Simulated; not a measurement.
# Ba3V2O8 (R-3m): N_O, q = −1, part 3 of 3

One charge state (−1) of a substitutional impurity in Ba3V2O8 (R-3m), run in a cell of 52 host atoms with 1 O taken out and 1 N put in.

Plane-wave PAW DFT, PBEsol; relaxation and single points of a defect supercell at fixed charge in a uniform background.

So far. Step 3 (Single point): Under PBEsol at the first k-point of a 2×2×2 shifted mesh, the highest filled state is spread over 3 of 52 atoms, and the lowest empty one, 2.66 eV above it, is spread over 13 of 52 atoms.

## Step 4: One more run at this charge

Level of this step: plane-wave PAW DFT, PBEsol; relaxation of a defect supercell at fixed charge, one choice changed.

The first relaxation is repeated from another random start, with a change in its input.

qm1.try1/input.yaml reads:

```yaml
crystal:
  lattice:
    - [-5.73636774, 9.93568037, 0.0]
    - [-11.47273548, 0.0, 0.0]
    - [-2.86818387, 1.65594673, 7.05283613]
  atoms:
    - { symbol: Ba, position: [0.39751789, 0.39751789, 0.61489268] }
    - { symbol: Ba, position: [0.10248211, 0.10248211, 0.38510732] }
    - { symbol: Ba, position: [0.0, 0.0, 0.0] }
    - { symbol: V, position: [0.20357983, 0.20357983, 0.77852102] }
    - { symbol: V, position: [0.29642017, 0.29642017, 0.22147898] }
    - { symbol: O, position: [0.16346108, 0.16346108, 0.01923353] }
    - { symbol: O, position: [0.33653892, 0.33653892, 0.98076647] }
    - { symbol: O, position: [0.13603319, 0.37974176, 0.6963837] }
    - { symbol: O, position: [0.37974176, 0.13603319, 0.6963837] }
    - { symbol: O, position: [0.13603319, 0.13603319, 0.6963837] }
    - { symbol: O, position: [0.36396681, 0.12025824, 0.3036163] }
    - { symbol: O, position: [0.36396681, 0.36396681, 0.3036163] }
    - { symbol: O, position: [0.12025824, 0.36396681, 0.3036163] }
    - { symbol: Ba, position: [0.39751789, 0.89751789, 0.61489268] }
    - { symbol: Ba, position: [0.10248211, 0.60248211, 0.38510732] }
    - { symbol: Ba, position: [0.0, 0.5, 0.0] }
    - { symbol: V, position: [0.20357983, 0.70357983, 0.77852102] }
    - { symbol: V, position: [0.29642017, 0.79642017, 0.22147898] }
    - { symbol: O, position: [0.16346108, 0.66346108, 0.01923353] }
    - { symbol: O, position: [0.33653892, 0.83653892, 0.98076647] }
    - { symbol: O, position: [0.13603319, 0.87974176, 0.6963837] }
    - { symbol: "N", position: [0.37974176, 0.63603319, 0.6963837] }
    - { symbol: O, position: [0.13603319, 0.63603319, 0.6963837] }
    - { symbol: O, position: [0.36396681, 0.62025824, 0.3036163] }
    - { symbol: O, position: [0.36396681, 0.86396681, 0.3036163] }
    - { symbol: O, position: [0.12025824, 0.86396681, 0.3036163] }
    - { symbol: Ba, position: [0.89751789, 0.39751789, 0.61489268] }
    - { symbol: Ba, position: [0.60248211, 0.10248211, 0.38510732] }
    - { symbol: Ba, position: [0.5, 0.0, 0.0] }
    - { symbol: V, position: [0.70357983, 0.20357983, 0.77852102] }
    - { symbol: V, position: [0.79642017, 0.29642017, 0.22147898] }
    - { symbol: O, position: [0.66346108, 0.16346108, 0.01923353] }
    - { symbol: O, position: [0.83653892, 0.33653892, 0.98076647] }
    - { symbol: O, position: [0.63603319, 0.37974176, 0.6963837] }
    - { symbol: O, position: [0.87974176, 0.13603319, 0.6963837] }
    - { symbol: O, position: [0.63603319, 0.13603319, 0.6963837] }
    - { symbol: O, position: [0.86396681, 0.12025824, 0.3036163] }
    - { symbol: O, position: [0.86396681, 0.36396681, 0.3036163] }
    - { symbol: O, position: [0.62025824, 0.36396681, 0.3036163] }
    - { symbol: Ba, position: [0.89751789, 0.89751789, 0.61489268] }
    - { symbol: Ba, position: [0.60248211, 0.60248211, 0.38510732] }
    - { symbol: Ba, position: [0.5, 0.5, 0.0] }
    - { symbol: V, position: [0.70357983, 0.70357983, 0.77852102] }
    - { symbol: V, position: [0.79642017, 0.79642017, 0.22147898] }
    - { symbol: O, position: [0.66346108, 0.66346108, 0.01923353] }
    - { symbol: O, position: [0.83653892, 0.83653892, 0.98076647] }
    - { symbol: O, position: [0.63603319, 0.87974176, 0.6963837] }
    - { symbol: O, position: [0.87974176, 0.63603319, 0.6963837] }
    - { symbol: O, position: [0.63603319, 0.63603319, 0.6963837] }
    - { symbol: O, position: [0.86396681, 0.62025824, 0.3036163] }
    - { symbol: O, position: [0.86396681, 0.86396681, 0.3036163] }
    - { symbol: O, position: [0.62025824, 0.86396681, 0.3036163] }
  host:
    repeats: [2, 2, 1]
    atoms:
      - { symbol: Ba, position: [0.79503577, 0.79503577, 0.61489268] }
      - { symbol: Ba, position: [0.20496423, 0.20496423, 0.38510732] }
      # ... 11 more atoms of the perfect host
total_charge: -1
basis:
  ecutwfc: 420
  xc_grid: 2
hamiltonian:
  xc: pbesol
kpoints:
  mp_grid: { grid: [1, 1, 1] }
scf:
  occupations: { method: fixed }
  max_iter: 100
output:
  forces: true
  charged_corrections:
    epsilon: [4.01, 4.01, 4.07]
    static_epsilon: [36.75, 36.75, 11.05]
    defect_position: [0.378549, 0.636607, 0.696472]
relax:
  f_tol: 0.03
  max_steps: 40
  random_displacement: { seed: 410, amplitude: 0.1 }
```

Command:

```
> dft run input.yaml --threads 4 --pin off --max-ram 6594MiB --backend cpu --events-out ev --progress --plain --runs-dir out
```

Numbers of over 12 decimals in the logs are rounded to 6 here.

What it wrote:

```text
[...]
Crystal: 52 atoms, lattice volume = 803.949 Å³
Basis set: ecut = 420 eV, 15673 PW (Γ), exchange–correlation on 160×160×108 points (8 copies of the dense FFT grid, shifted against one another)
Bands: 260, of which v1, the nominal top of the filled ones, is band 208 counted from 1 (207 counted from 0)
Symmetry: 1 space group operations
k-points: 1
[...]
SCF iter   1: F=—  HF=-111255.116299 eV  |F-HF|=—  |Δ(HF+E_count)|=         —  Δρ=1.74e-2  dr2=2.39e0  ethr=1.77e-3  ⟨swp⟩=5.0  Hψ=777  notcnv=0  defer=49
[...]
SCF iter  10: F=-111254.450229 eV  HF=-111254.450236 eV  |F-HF|=6.97e-6  |Δ(HF+E_count)|=   8.73e-7  Δρ=3.50e-5  dr2=1.12e-5  ethr=5.41e-9  ⟨swp⟩=4.0  Hψ=888  notcnv=0
SCF 1 converged in 10 iterations: F = -111254.450229 eV  dr2 = 1.12e-5
[...]
relax step   1: F+E_penalty+E_count = -111254.45022891 eV  Δ(F+E_penalty+E_count) = +0.000e0 eV  max|allowed force component| = 5.876e0 eV/Å  Δτ_max = 0.0000 Å  (10 SCF iters, dr2 threshold 2.25e-5 eV, accepted)
[...]
relax step   2: F+E_penalty+E_count = -111258.21984177 eV  Δ(F+E_penalty+E_count) = -3.770e0 eV  max|allowed force component| = 2.627e0 eV/Å  Δτ_max = 0.1971 Å  (8 SCF iters, dr2 threshold 1.00e-4 eV, accepted)
[...]
relax step   5: F+E_penalty+E_count = -111259.39233310 eV  Δ(F+E_penalty+E_count) = -2.282e-2 eV  max|allowed force component| = 1.394e-1 eV/Å  Δτ_max = 0.0426 Å  (11 SCF iters, accepted)
[...]
relax step  10: F+E_penalty+E_count = -111259.39738504 eV  Δ(F+E_penalty+E_count) = -2.957e-3 eV  max|allowed force component| = 1.711e-2 eV/Å  Δτ_max = 0.0144 Å  (9 SCF iters, accepted)
NSCF: frozen V_eff on 1 k-points
[...]
SCF converged after 9 iterations
Free energy (F): -111259.397385 eV
[...]
Internal energy: -111259.397385 eV  (E = F + TS)
E sigma→0 (E₀):  -111259.397385 eV
Fermi energy:    8.217734 eV
[...]
--- Forces (eV/Å), atoms counted from 1 ---
  atom   1  Ba    -0.00257637     0.00132303     0.00216312
  atom   2  Ba     0.00184528     0.00076768    -0.00029487
  [... 11 atoms left out ...]
  atom  14  Ba    -0.00352424     0.00218824     0.00045020
  [... 2 atoms left out ...]
  atom  17  V      0.00539650    -0.01710611     0.00746872
  [... 1 atom left out ...]
  atom  19  O     -0.00106278     0.00036657    -0.00059249
  [... 1 atom left out ...]
  atom  21  O      0.00298030     0.00128262     0.00311326
  atom  22  N     -0.00096043     0.00972524    -0.01014417
  atom  23  O     -0.00244133    -0.00151222     0.00024159
  [... 10 atoms left out ...]
  atom  34  O      0.00275976     0.00619123     0.00414473
  [... 6 atoms left out ...]
  atom  41  Ba     0.00311963     0.00129321     0.00137403
  atom  42  Ba    -0.00144155     0.00020411     0.00325438
  [... 10 atoms left out ...]
  max |Σ_I F_I| component: 7.43e-5 eV/Å
[...]
--- Band table (eV) ---
[...]
--- Relaxed structure (10 steps of the walk, 7 accepted, 0 SCFs on fresh bases) ---
  F+E_penalty+E_count = -111259.39738504 eV   max|allowed force component| = 1.711e-2 eV/Å
  atoms:
    - { symbol: Ba, position: [0.391692, 0.406292, 0.615861] }
    - { symbol: Ba, position: [0.102854, 0.103629, 0.387660] }
    [... 11 atoms left out ...]
    - { symbol: Ba, position: [0.392665, 0.891774, 0.615132] }
    [... 2 atoms left out ...]
    - { symbol: V, position: [0.204372, 0.703221, 0.775663] }
    [... 1 atom left out ...]
    - { symbol: O, position: [0.172118, 0.657601, 0.023509] }
    [... 1 atom left out ...]
    - { symbol: O, position: [0.134802, 0.884202, 0.691470] }
    - { symbol: N, position: [0.376661, 0.638457, 0.687458] }
    - { symbol: O, position: [0.134690, 0.630523, 0.697299] }
    [... 10 atoms left out ...]
    - { symbol: O, position: [0.636592, 0.377220, 0.698468] }
    [... 6 atoms left out ...]
    - { symbol: Ba, position: [0.602980, 0.603636, 0.386506] }
    - { symbol: Ba, position: [0.483949, 0.507759, -0.005655] }
    [... 10 atoms left out ...]
```

The job ended after 56 s (4 threads of Arm Neoverse V1, shared host; peak memory 1 GiB; 3.5 min of CPU time).

The change under test: another random start. Keys that steer the run, such as step limits, occupations and the start, can differ too, as the input shows.

The steps of the relaxation:

| step | energy less that of the first step (eV) | largest force component (eV/Å) |
| --- | --- | --- |
| 1 | 0.0000 | 5.8765 |
| 2 | -3.7696 | 2.6269 |
| 3 | -4.9193 | 0.2114 |
| 4 | -4.8009 | 0.4238 |
| 5 | -4.9421 | 0.1394 |
| 6 | -4.9431 | 0.0587 |
| 7 | -4.9398 | 0.0517 |
| 8 | -4.9442 | 0.0381 |
| 9 | -4.9433 | 0.0633 |
| 10 | -4.9472 | 0.0171 |

Relaxation steps 4, 7, 9 were tried and not accepted.

The atoms that moved most (Å, from the sites as typed, ahead of the random displacement, the mean shift of all atoms taken out):

| atom | dx | dy | dz | length |
| --- | --- | --- | --- | --- |
| Ba42 | 0.027 | -0.169 | -0.040 | 0.176 |
| Ba14 | 0.101 | -0.048 | 0.002 | 0.112 |
| O19 | 0.013 | 0.093 | 0.030 | 0.098 |
| Ba1 | -0.062 | -0.057 | 0.007 | 0.084 |
| N22 | 0.023 | -0.046 | -0.063 | 0.081 |
| O23 | 0.076 | -0.012 | 0.007 | 0.077 |
| O33 | -0.050 | 0.058 | -0.004 | 0.077 |
| O32 | 0.072 | -0.016 | 0.014 | 0.075 |

With the change (another random start) the relaxation ends 0.000 eV below the first, level with it.

From the caveats of place-levels on the PBEsol run of this state at a 2×2×2 shifted mesh, each cut to its opening words:

- charge −1: how wide its charge is, is not read beside other atoms or cores, and a band state would take no correction
- charge −1: its displacements don't fall off away from the defect: farther atoms stand 0.029 Å off the host's places

The relaxation ends 95 meV an atom lower than the displaced start, with a largest force component of 0.017 eV/Å.

## Step 5: Summary of results

```yaml
charge: −1
total_moment: none, the run has no spin polarisation
energy_gained_in_the_first_finished_relaxation_of_this_state_as_set_up: 2.34 eV, from the randomly displaced start
largest_displacement_from_the_ideal_sites: 0.17 Å
neighbours_of_n22: V 1.69, Ba 2.68, Ba 2.75, O 2.79, O 2.80, O 2.80, Ba 2.83, Ba 2.84 Å
correction_by_place_levels_image_charge_and_alignment_pbesol: 0.11 eV
move_of_n22_off_its_site: 0.08 Å
highest_filled_state_at_the_first_k_point: spread over 3 of 52 atoms
lowest_empty_state_at_the_first_k_point: 2.66 eV above it, spread over 13 of 52 atoms
```

**Reading.** At charge −1 the cell relaxes by 2.34 eV from its start (a figure that depends in part on that start) in its first finished relaxation; after the last one (PBEsol) atoms stand up to 0.17 Å from the ideal sites; at the first k-point the highest filled state is spread over 3 of 52 atoms and the lowest empty one lies 2.66 eV above it. place-levels (PBEsol) holds charge −1 at 0 μB, and puts (0/−1) at 1.19 eV above the valence top, with a gap of 3.75 eV. The energy fell by 2.342 eV from the randomly displaced start; against the sites as typed, Ba42 ends farthest off, by 0.17 Å, once the mean shift is taken out. With the change (another random start) the relaxation ends 0.000 eV below the first, level with it. Keep in mind: the images are only 7.8 Å apart; PBEsol makes the gap too small and tends to spread out bound carriers; spin–orbit coupling, which can matter with heavy atoms, is left out; force components of up to 0.11 eV/Å remain in a run at the final settings.

[Logs are printed without paths, hosts, clocks, repeated set-up lines and the standing remarks that a program may print on its own settings, such as how far it seeks lower states.]

[Hosts, paths, dates, database ids (printed as entryN), source tags and the programs' standing remarks are cut or masked in the printed files.]

[A defect's name tells the site on which it was built; relaxed atoms can leave that site.]

[For some hosts the program warned that the k-mesh of the response run may be too coarse for force constants and the static dielectric constant; such warnings are not shown here.]
